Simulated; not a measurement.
# WO3 (P6/mmm): band gap by G0W0 on LDA, part 2 of 2

Aim: the quasiparticle gap of WO3 (P6/mmm), starting from LDA.

LDA, then G0W0 on it, plane waves, PAW. Known limits of the many-body steps: finite bands, screening cutoff and k mesh; no spin-orbit coupling in G0W0.

So far. Step 2 (The LDA band structure): Over mesh and path the gap is 0.515 eV, from k = (0.000, 0.000, 0.500) to k = Γ. The least direct gap found is 1.402 eV, at k = Γ.

In doubt: masses and optical values from hybrid runs of this build are listed as unsure (in some of the runs), which bears on the screening that GW takes from such a start.

### Step 3. One-shot GW

G0W0 replaces the xc potential by a self-energy built once from the orbitals of the start. Levels are corrected in the window of bands that the input names, at points of the mesh.

This step: G0W0 on LDA, plane waves, PAW.

File input.yaml:

```yaml
crystal:
  lattice:
    - [7.298, 0.0, 0.0]
    - [-3.649, 6.3202533968, 0.0]
    - [0.0, 0.0, 3.899]
  atoms:
    - { symbol: W, position: [0.5, 0.0, 0.0] }
    - { symbol: W, position: [0.5, 0.5, 0.0] }
    - { symbol: W, position: [0.0, 0.5, 0.0] }
    - { symbol: O, position: [0.5, 0.0, 0.5] }
    - { symbol: O, position: [0.5, 0.5, 0.5] }
    - { symbol: O, position: [0.0, 0.5, 0.5] }
    - { symbol: O, position: [0.212, 0.424, 0.0] }
    - { symbol: O, position: [0.788, 0.212, 0.0] }
    - { symbol: O, position: [0.576, 0.788, 0.0] }
    - { symbol: O, position: [0.788, 0.576, 0.0] }
    - { symbol: O, position: [0.212, 0.788, 0.0] }
    - { symbol: O, position: [0.424, 0.212, 0.0] }
kpoints:
  mp_grid: { grid: [3, 3, 4] }
hamiltonian:
  xc: lda
scf:
  occupations: { method: fixed }
gw:
  n_empty_bands: 986
  ecut_chi: 180.0
  qp_bands: [v4, c4]
  qp_kpoints: band_edges
  screening: { model: contour_deformation }
```

The run is started by

```
$ dft run input.yaml --threads 3 --pin off --max-ram 92160MiB --backend cuda --events-out ev --progress --plain --runs-dir out --devices 1 --max-vram 13GiB
```

Numbers of over 12 decimals in the logs are rounded to 6 here.

Output:

```text
GPUs: using 1 of 1 available (devices: 1).
[...]
GPU FFT provider: cuFFT
GPU libraries: cuBLAS 13.8.2, cuFFT 12.4.0, cuSOLVER 12.3.4
Crystal: 12 atoms, lattice volume = 179.842 Å³
Basis set: ecut = 420 eV, 3493 PW (Γ)
Bands: 60, of which v1, the nominal top of the filled ones, is band 48 counted from 1 (47 counted from 0)
Symmetry: 24 space group operations
[...]
k-points: 9 of 36
[...]
GPU buffer pool allocated for 67500 grid points (all kernels)
[...]
SCF iter   1: F=—  HF=-35389.625902 eV  |F-HF|=—  |Δ(HF+E_count)|=         —  Δρ=1.92e-2  dr2=6.55e-1  ethr=1.77e-3  ⟨swp⟩=4.6  Hψ=1904  notcnv=0  defer=76
[...]
SCF iter   8: F=-35389.489410 eV  HF=-35389.489410 eV  |F-HF|=1.26e-8  |Δ(HF+E_count)|=   1.48e-7  Δρ=4.53e-6  dr2=3.26e-8  ethr=1.04e-10  ⟨swp⟩=11.0  Hψ=2182  notcnv=0
SCF 1 converged in 8 iterations: F = -35389.489410 eV  dr2 = 3.26e-8
[...]
NSCF: frozen V_eff on 9 k-points
the band table was solved once the SCF had ended and its energy, with any forces and stress, was formed, with the checks that follow a solve (2132 applications of the Hamiltonian). They found nothing against the state; the energy, forces and stress were not computed again (output.eigenvalues in the input reference)
[...]
G₀W₀ screening: q 1/9
[... further progress lines ...]
[...]
SCF converged after 8 iterations
Free energy (F): -35389.489410 eV
[...]
Internal energy: -35389.489410 eV  (E = F + TS)
E sigma→0 (E₀):  -35389.489410 eV
Fermi energy:    4.634056 eV
[...]
--- Band table (eV; the first three rows and the last of 9) ---
  k-point 0: bands = [... 44 lower, 3.5494, 3.7067, 3.7507, 3.7507, 5.1227, 5.2414, 5.2414, 6.9968, ... 8 higher]
  k-point 1: bands = [... 44 lower, 3.3205, 3.9752, 4.0420, 4.0420, 7.0113, 7.0127, 7.0127, 7.0812, ... 8 higher]
  k-point 2: bands = [... 44 lower, 3.3301, 4.5570, 4.6341, 4.6341, 7.0254, 7.0254, 8.3539, 8.4029, ... 8 higher]
  k-point 8: bands = [... 44 lower, 3.7917, 4.3265, 4.4161, 4.4161, 7.0764, 8.5815, 8.5815, 8.5980, ... 8 higher]
--- G₀W₀: contour deformation, 8 samples at zero and on the imaginary axis and 1 off it, 36 q-points, 986 empty bands' worth ---
  eigenvalues of the whole cell's RPA ε∞ on this k-mesh (on a slab, of 1 + 4πα/V) = 8.5556, 8.5556, 15.8636; static W/v taken at q = 0 is 0.086087
  bands read: the sum over 1034 bands ends inside a degenerate multiplet in 2 slots, whose members it reads at an even weight; the widest, k=0: bands 1034 to 1035 (counted from 1) at 1/2 each
  gw.qp_kpoints: band_edges: 7 of 9 stored k-points solved, in 1 pass; an edge of the gap read off the rows below is read off those points alone
    valence top: of the k-points left out ik 1 came nearest to being solved in a further pass, in band 47 (counted from 1, as in the quasiparticle table): it holds the edge there only if its correction is more favourable than any solved in that band by at least 0.592 eV; those differ by 0.043 eV
    conduction bottom: of the k-points left out ik 1 came nearest to being solved in a further pass, in band 50 (counted from 1, as in the quasiparticle table): it holds the edge there only if its correction is more favourable than any solved in that band by at least 1.873 eV; those differ by 0.094 eV
    ik  band        ε_KS         Σx   Σc(E_QP)       V_xc       Z   E_QP_lin       E_QP  E_QP is
     0    45      3.5494   -26.2911     4.2351   -21.8486  0.6842     3.3404     3.3420  root
     0    46      3.7067   -25.5067     4.5336   -20.8029  0.6593     3.5354     3.5365  root
     0    47      3.7507   -25.6592     4.5057   -20.9809  0.6632     3.5768     3.5780  root
     0    48      3.7507   -25.6592     4.5057   -20.9809  0.6632     3.5768     3.5780  root
     0    49      5.1227   -15.4874    -4.3425   -20.4688  0.7498     5.7734     5.7617  root
     0    50      5.2414   -15.5870    -4.4352   -20.6714  0.7485     5.9030     5.8905  root
     0    51      5.2414   -15.5870    -4.4352   -20.6714  0.7485     5.9030     5.8905  root
     0    52      6.9968   -17.4359    -4.3115   -22.4590  0.7224     7.7258     7.7084  root
     2    45      3.3301   -26.1422     4.4457   -21.4700  0.6801     3.1016     3.1035  root
     2    46      4.5570   -26.0535     4.5882   -21.3123  0.6694     4.4031     4.4039  root
     2    47      4.6341   -26.1789     4.5812   -21.4512  0.6692     4.4867     4.4875  root
     2    48      4.6341   -26.1789     4.5812   -21.4512  0.6692     4.4867     4.4875  root
     2    49      7.0254   -17.4455    -4.3362   -22.4949  0.7216     7.7563     7.7386  root
     2    50      7.0254   -17.4455    -4.3362   -22.4949  0.7216     7.7563     7.7386  root
     2    51      8.3539   -17.5179    -4.8889   -23.0780  0.6785     9.0443     9.0249  root
     2    52      8.4029   -17.5301    -4.9588   -23.1612  0.6778     9.0943     9.0751  root
     3    45      3.4607   -26.0360     4.2894   -21.5487  0.6770     3.2613     3.2627  root
     3    46      3.6690   -25.4837     4.5760   -20.7334  0.6628     3.4936     3.4947  root
     3    47      3.6751   -25.7727     4.4545   -21.1288  0.6724     3.4844     3.4857  root
     3    48      3.7457   -25.4479     4.5339   -20.7471  0.6594     3.5777     3.5788  root
     3    49      5.2004   -15.5564    -4.3996   -20.6012  0.7489     5.8578     5.8456  root
     3    50      6.3518   -16.7052    -4.0812   -21.4132  0.7247     6.9917     6.9787  root
     3    51      6.3856   -16.7798    -4.0540   -21.4603  0.7228     7.0249     7.0120  root
     3    52      7.2145   -17.2081    -4.3156   -22.2101  0.7175     7.9180     7.9009  root
     5    45      3.6451   -25.1743     4.5712   -20.4321  0.6597     3.4729     3.4742  root
     5    46      4.3490   -25.8651     4.5830   -21.1235  0.6675     4.1896     4.1904  root
     5    47      4.4287   -25.9741     4.5713   -21.2506  0.6677     4.2757     4.2765  root
     5    48      4.6098   -26.1382     4.5826   -21.4071  0.6692     4.4604     4.4611  root
     5    49      7.2432   -17.2426    -4.3560   -22.2893  0.7168     7.9514     7.9339  root
     5    50      7.7191   -16.9396    -4.8376   -22.4928  0.7088     8.4551     8.4347  root
     5    51      8.3849   -17.5219    -4.9337   -23.1274  0.6781     9.0759     9.0567  root
     5    52      8.6051   -16.9711    -5.2373   -22.8778  0.6775     9.2963     9.2745  root
     6    45      3.3228   -24.8679     4.6674   -20.0214  0.6503     3.1422     3.1438  root
     6    46      3.5449   -25.2851     4.6110   -20.4919  0.6594     3.3612     3.3626  root
     6    47      3.5449   -25.2851     4.6110   -20.4919  0.6594     3.3612     3.3626  root
     6    48      3.9510   -25.9537     4.5221   -21.2573  0.6715     3.7757     3.7768  root
     6    49      6.3015   -16.6987    -4.0235   -21.3439  0.7251     6.9357     6.9232  root
     6    50      6.3015   -16.6987    -4.0235   -21.3439  0.7251     6.9357     6.9232  root
     6    51      6.5040   -16.8385    -4.1545   -21.6291  0.7209     7.1540     7.1401  root
     6    52      7.0211   -16.2915    -4.4618   -21.4315  0.7263     7.7151     7.6994  root
[...]
7    49      7.0474   -16.3378    -4.4911   -21.5108  0.7255     7.7456     7.7295  root
     7    50      7.3960   -16.4611    -4.6029   -21.7227  0.7085     8.0716     8.0547  root
     7    51      7.3960   -16.4611    -4.6029   -21.7227  0.7085     8.0716     8.0547  root
     7    52      7.5897   -16.7703    -4.7154   -22.1553  0.7024     8.2772     8.2593  root
     8    45      3.7917   -25.3537     4.5481   -20.6411  0.6618     3.6262     3.6272  root
     8    46      4.3265   -25.8299     4.5850   -21.0856  0.6666     4.1663     4.1672  root
     8    47      4.4161   -25.9544     4.5731   -21.2278  0.6679     4.2619     4.2627  root
     8    48      4.4161   -25.9544     4.5731   -21.2278  0.6679     4.2619     4.2627  root
     8    49      7.0764   -16.4449    -4.5137   -21.6459  0.7243     7.7804     7.7637  root
     8    50      8.5815   -16.9779    -5.2093   -22.8567  0.6775     9.2727     9.2511  root
     8    51      8.5815   -16.9779    -5.2093   -22.8567  0.6775     9.2727     9.2511  root
     8    52      8.5980   -16.9806    -5.3774   -23.0672  0.6841     9.3317     9.3073  root
```

Run time: 72 s. Hardware: 1 × NVIDIA H100 80GB HBM3 (shared by 6 runs) with 3 threads of AMD EPYC 7R13 (Zen 3), shared host; peak memory 3.2 GiB; 2 min of CPU time.

This step gave:

| Property | Result |
| --- | --- |
| bands summed | 1034 |
| RPA ε∞ on this mesh (eigenvalues) | 8.556, 8.556, 15.86 |
| plane waves in the screening matrix | 975 |
| q-points in the mesh | 36 |
| G0W0 gap over the corrected points | 1.274 eV |
| k of the valence top | 0, 0, -0.5 |
| k of the conduction bottom | 0, 0, 0 |
| starting gap on the mesh | 0.4886 eV |
| Z at the valence top | 0.6692 |
| Z at the conduction bottom | 0.7498 |
| least direct G0W0 gap over the corrected points | 2.184 eV |

Over 7 of 9 irreducible mesh points the G0W0 gap is 1.274 eV, from k = (0.000, 0.000, -0.500) to k = Γ. The LDA gap of this run on the mesh is 0.489 eV. The two states that bound the G0W0 gap lie that far apart at the start, so the correction of the gap is 1.274 − 0.489 = +0.785 eV. The start of this run differs from the step before in mesh (6×6×6 and 3×3×4).

Labels follow the order of the start: v1 is the top filled band, c1 the lowest empty one; levels that stay degenerate share a row, the window can cut a multiplet, doubted levels are not marked in this list, bands outside the window were not corrected, and the list may be a part of the corrected levels. The levels before and after the correction (eV, zero at the valence-band top of each column):

```csv
,conduction bottom,valence top
Kohn-Sham,0.49,0.00
G0W0,1.27,0.00
```

```csv
,level,occupation,energy (eV)
Kohn-Sham,Γ v3,2,-0.927
Kohn-Sham,Γ v2-v1,2,-0.883
Kohn-Sham,Γ c1,0,0.489
Kohn-Sham,Γ c2-c3,0,0.607
Kohn-Sham,(0 0 -0.5) v3,2,-0.077
Kohn-Sham,(0 0 -0.5) v2-v1,2,0.000
Kohn-Sham,(0 0 -0.5) c1-c2,0,2.391
Kohn-Sham,(0 0 -0.5) c3,0,3.720
G0W0,Γ v3,2,-0.951
G0W0,Γ v2-v1,2,-0.909
G0W0,Γ c1,0,1.274
G0W0,Γ c2-c3,0,1.403
G0W0,(0 0 -0.5) v3,2,-0.084
G0W0,(0 0 -0.5) v2-v1,2,0.000
G0W0,(0 0 -0.5) c1-c2,0,3.251
G0W0,(0 0 -0.5) c3,0,4.537
```

The parts of the quasiparticle energy for the two states that bound the G0W0 gap, in eV on the run's own scale (QP = start + Σx + Σc − Vxc, with Σc at the quasiparticle energy):

```csv
edge,k,band,start,Σx,Σc,Vxc,Z,QP
valence top,"(0.000, 0.000, -0.500)",47,4.634,−26.179,4.581,−21.451,0.669,4.487
conduction bottom,Γ,49,5.123,−15.487,−4.343,−20.469,0.750,5.762
```

### Step 4. Spin-orbit coupling in LDA

This run has two-component orbitals with spin-orbit coupling.

This step: DFT, LDA with spin-orbit coupling, plane waves, PAW.

input.yaml, the sections that differ from step 3:

```yaml
kpoints:
  mp_grid: { grid: [6, 6, 6] }
  band_path:
    path:
      - [0.0, 0.0, 0.0]
      - [0.5, 0.0, 0.0]
      - [0.33333333, 0.33333333, 0.0]
      - [0.0, 0.0, 0.5]
      - [0.5, 0.0, 0.5]
      - [0.33333333, 0.33333333, 0.5]
    npoints: 1
scf:
  occupations: { method: fermi_dirac, width: 0.02 }
  n_extra_bands: 16
magnetization:
  noncollinear: true
  spin_orbit: true
output:
  eigenvalues: true
# crystal, hamiltonian: as in step 3
# gw: removed
```

Output:

```text
[...]
GPUs: using 1 of 1 available (devices: 1).
[...]
non-collinear run that drives no moment, with spin-orbit: no starting moment large enough to seed its density (crystal.atoms[].spin), no starting occupations that ask for one, no magnetisation constraint and no magnetic field, so the semilocal B_xc is pinned to zero
[...]
GPU FFT provider: cuFFT
GPU libraries: cuBLAS 13.8.2, cuFFT 12.4.0, cuSOLVER 12.3.4
Crystal: 12 atoms, lattice volume = 179.842 Å³
Basis set: ecut = 420 eV, 3493 PW (Γ)
Bands: 112, of which v1, the nominal top of the filled ones, is band 96 counted from 1 (95 counted from 0)
Symmetry: 24 space group operations + 24 with time reversal
[...]
k-points: 28 of 216
Projection manifold: j_resolved (fully-relativistic pseudo-atomic orbitals)
[...]
GPU buffer pool allocated for 67500 grid points (all kernels)
[...]
SCF iter   1: F=—  HF=-35465.620347 eV  |F-HF|=—  |Δ(HF+E_count)|=         —  Δρ=1.11e-1  dr2=2.19e1  dr2_m=0.00e0 (ungated)  ethr=3.10e-3  |M|=0.00e0 ∫|m|=0.00e0 μB  |m|>n=0.0e0 m-floor=0.0e0 τ_xc=0.0e0  β_m=0.30  ⟨swp⟩=6.0  Hψ=7271  notcnv=0  defer=10
[...]
spin=Noncollinear: Resta preconditioning applied to the charge; magnetization (m_x, m_y, m_z) channels mix plain (no charge-response kernel on spin).
SCF iter   2: F=—  HF=-35461.042627 eV  |F-HF|=—  |Δ(HF+E_count)|=    4.58e0  Δρ=4.21e-2  dr2=2.30e0  dr2_m=0.00e0 (ungated)  ethr=3.10e-3  |M|=0.00e0 ∫|m|=0.00e0 μB  |m|>n=0.0e0 m-floor=0.0e0 τ_xc=0.0e0  β_m=0.36  ⟨swp⟩=2.9  Hψ=2967  notcnv=0  defer=280
[...]
SCF iter  11: F=-35460.452821 eV  HF=-35460.452821 eV  |F-HF|=4.80e-8  |Δ(HF+E_count)|=   2.35e-7  Δρ=2.54e-6  dr2=1.26e-8  dr2_m=0.00e0 (ungated)  ethr=1.04e-10  |M|=0.00e0 ∫|m|=0.00e0 μB  |m|>n=0.0e0 m-floor=0.0e0 τ_xc=0.0e0  ⟨swp⟩=11.2  Hψ=5709  notcnv=0
SCF 1 converged in 11 iterations: F = -35460.452821 eV  dr2 = 1.26e-8
[...]
SCF converged after 11 iterations
Magnetization: |M| = 0.0000 μB,  M = (+0.0000, +0.0000, +0.0000) μB
Absolute magnetization: 0.0000 μB (∫|m|)
  site 0: m = (+0.0000, +0.0000, +0.0000) μB, |m| = 0.0000 μB  (R = 0.78 Å)
  site 1: m = (+0.0000, +0.0000, +0.0000) μB, |m| = 0.0000 μB  (R = 0.78 Å)
  site 2: m = (+0.0000, +0.0000, +0.0000) μB, |m| = 0.0000 μB  (R = 0.78 Å)
  site 3: m = (+0.0000, +0.0000, +0.0000) μB, |m| = 0.0000 μB  (R = 0.80 Å)
  site 4: m = (+0.0000, +0.0000, +0.0000) μB, |m| = 0.0000 μB  (R = 0.80 Å)
  site 5: m = (+0.0000, +0.0000, +0.0000) μB, |m| = 0.0000 μB  (R = 0.80 Å)
  site 6: m = (+0.0000, +0.0000, +0.0000) μB, |m| = 0.0000 μB  (R = 0.78 Å)
  site 7: m = (+0.0000, +0.0000, +0.0000) μB, |m| = 0.0000 μB  (R = 0.78 Å)
  site 8: m = (+0.0000, +0.0000, +0.0000) μB, |m| = 0.0000 μB  (R = 0.78 Å)
  site 9: m = (+0.0000, +0.0000, +0.0000) μB, |m| = 0.0000 μB  (R = 0.78 Å)
  site 10: m = (+0.0000, +0.0000, +0.0000) μB, |m| = 0.0000 μB  (R = 0.78 Å)
  site 11: m = (+0.0000, +0.0000, +0.0000) μB, |m| = 0.0000 μB  (R = 0.78 Å)
Free energy (F): -35460.452821 eV
[...]
Internal energy: -35460.452821 eV  (E = F + TS)
E sigma→0 (E₀):  -35460.452821 eV
Entropy (-TS):   -0.000000 eV (-0.000 meV/atom)
Fermi energy:    4.873581 eV
[...]
--- Band table (eV; the first three rows and the last of 28) ---
  k-point 0: bands = [... 92 lower, 3.7287, 3.7287, 3.7612, 3.7612, 5.0933, 5.0933, 5.1076, 5.1076, ... 12 higher]
  k-point 1: bands = [... 92 lower, 3.5784, 3.5784, 3.6213, 3.6213, 6.1802, 6.1802, 6.1964, 6.1964, ... 12 higher]
  k-point 2: bands = [... 92 lower, 4.3472, 4.3472, 4.3695, 4.3695, 6.7874, 6.7874, 7.2266, 7.2266, ... 12 higher]
  k-point 27: bands = [... 92 lower, 4.3981, 4.3981, 4.4104, 4.4104, 7.0721, 7.0721, 8.3839, 8.3839, ... 12 higher]
```

Run time: 13 s. Hardware: 1 × NVIDIA H100 80GB HBM3 (shared by 6 runs) with 3 threads; peak memory 1 GiB.

Numbers from this step:

```
gap                  : 0.4667 eV
valence top at       : A
conduction bottom at : Γ
least direct gap     : 1.332 eV
```

Over mesh and listed points the gap is 0.467 eV, from k = (0.000, 0.000, 0.500) to k = Γ. The least direct gap found is 1.332 eV, at k = Γ. LDA+SOC against LDA: 0.467 − 0.515 = −0.048 eV, with the same mesh, set of files (read in its fully relativistic form for the spin-orbit run) and cutoff, and both edges at the same k points. The spin-orbit run sees mesh and listed points alone, so its gap is an upper bound: the coupling can move an edge off these points, and the change over the zone, its sign included where it is small, is not known.

### Step 5. The runs together

Each gap is the least one over the points named; times are wall times on shared hosts, not benchmarks. A G0W0 time includes the run's own self-consistent start. Runs with listed points see these and the mesh alone, so an edge that moves elsewhere is missed. Rows marked * are further runs, not shown as steps, whose inputs differ from the G0W0 step on the same start in the columns given; solver thresholds can differ too. Symmetry makes (0.000, 0.000, 0.500) and (0.000, 0.000, -0.500) one point.

```csv
level,mesh,"files, cutoff","bands summed, screening",points,gap (eV),valence top,conduction bottom,least direct gap (eV),time
LDA,6×6×6,"soft_2 PAW, 420 eV",-,mesh and path,0.515,"(0.000, 0.000, 0.500)",Γ,1.402,9.5 s
LDA+SOC,6×6×6,"soft_2 PAW, 420 eV",-,mesh and listed points,0.467,"(0.000, 0.000, 0.500)",Γ,1.332,13 s
G0W0@LDA*,3×3×4,"soft_2 PAW, 420 eV","210, 54 eV",7 of 9 irreducible mesh points,1.328,"(0.000, 0.000, -0.500)",Γ,2.266,18 s
G0W0@LDA*,3×3×4,"soft_2 PAW, 420 eV","506, 108 eV",7 of 9 irreducible mesh points,1.219,"(0.000, 0.000, -0.500)",Γ,2.142,25 s
G0W0@LDA,3×3×4,"soft_2 PAW, 420 eV","1034, 180 eV",7 of 9 irreducible mesh points,1.274,"(0.000, 0.000, -0.500)",Γ,2.184,72 s
G0W0@LDA*,3×3×4,"soft_2 PAW, 420 eV","1034, 180 eV, plasmon pole",7 of 9 irreducible mesh points,1.205,"(0.000, 0.000, -0.500)",Γ,2.156,57 s
```

### Step 6. Summary of results

```yaml
lda_gap_over_mesh_and_path: 0.515 eV, from k = (0.000, 0.000, 0.500) to k = Γ
g0w0_lda_gap_over_7_of_9_irreducible_mesh_points: 1.274 eV, from k = (0.000, 0.000, -0.500) to k = Γ
lda_soc_gap_over_mesh_and_listed_points: 0.467 eV
gw_settings: 3×3×4 mesh, 986 empty bands, screening to 180 eV
known_limits: finite bands, screening cutoff and k mesh; no spin-orbit coupling in G0W0
```

**Reading.** Over 7 of 9 irreducible mesh points the G0W0 gap is 1.274 eV, from k = (0.000, 0.000, -0.500) to k = Γ. The LDA gap of this run on the mesh is 0.489 eV. The two states that bound the G0W0 gap lie that far apart at the start, so the correction of the gap is 1.274 − 0.489 = +0.785 eV. The valence state moves by 4.487 − 4.634 = −0.147 eV and the conduction state by 5.762 − 5.123 = +0.639 eV, on the run's own scale; with 210 bands the edge states move by +0.311 and +1.150 eV, so the split between the edges depends on the bands and cutoff. Both edges that LDA shows over mesh and path lie at k points where levels were corrected. Levels at other points were not corrected, so a lower G0W0 gap elsewhere in the zone is not ruled out. From 210 bands and 54 eV to 1034 bands and 180 eV the gap moves by 1.274 − 1.328 = −0.054 eV (rung by rung 1.328, 1.219, 1.274 eV); bands and screening cutoff rise together, so their parts are not told apart. The gap turns back along the series (1.328, 1.219, 1.274 eV), so no line is drawn and the limit is not known. With the plasmon pole model in place of the contour deformation model and all else as in the G0W0@LDA row with 1034 bands, the gap differs by 1.205 − 1.274 = −0.069 eV. G0W0 on other starts in this series, not shown as steps and not all at these settings: 1.513 eV on HSE06 (3×3×4, soft_2 PAW, 1034 bands, 180 eV) and 1.743 eV on PBE0 (3×3×4, soft_2 PAW, 1034 bands, 180 eV). LDA+SOC against LDA: 0.467 − 0.515 = −0.048 eV, with the same mesh, set of files (read in its fully relativistic form for the spin-orbit run) and cutoff, and both edges at the same k points. The spin-orbit run sees mesh and listed points alone, so its gap is an upper bound: the coupling can move an edge off these points, and the change over the zone, its sign included where it is small, is not known. What spin-orbit coupling does to the G0W0 levels was not computed, so no sum with the G0W0 gap is formed. The G0W0 runs are scalar-relativistic. No pair of G0W0 runs that differ in the mesh alone is shown (3×3×4 is a supercell whose nearest images lie 16 Å apart), so the error from the mesh is not known here. G0W0@LDA runs of this series with other atomic data on the same mesh, not shown as steps, give 1.329 eV (hard PAW, 930 eV, 1530 bands, screening to 234 eV); where bands and cutoffs differ too, the part of the files is not isolated.

[Paths, hosts, dates, memory and timing lines, banners, echoed tables and standing remarks are left out of the program output.]

[Logs are printed without paths, hosts, clocks, repeated set-up lines and the standing remarks that a program may print on its own settings, such as how far it seeks lower states.]

[Runs of the session that timed out or met a known fault of the program may be left out.]

[Cells called generated may have been cut or substituted from an entry of the Crystallography Open Database or the Materials Project.]

[Hosts, paths, dates, database ids (printed as entryN), source tags and the programs' standing remarks are cut or masked in the printed files.]

[Where an RPA ε∞ is given, it is that of the G0W0 mesh and is not shown converged in it. Names of k-points follow the symmetry that the program found, which can be lower than the space group named. Band edges on a path are those of the sampled points; other points can move an edge, and change direct to indirect where valleys lie close.]

[Hybrid gaps are those of their k-mesh and are not shown converged in it.]
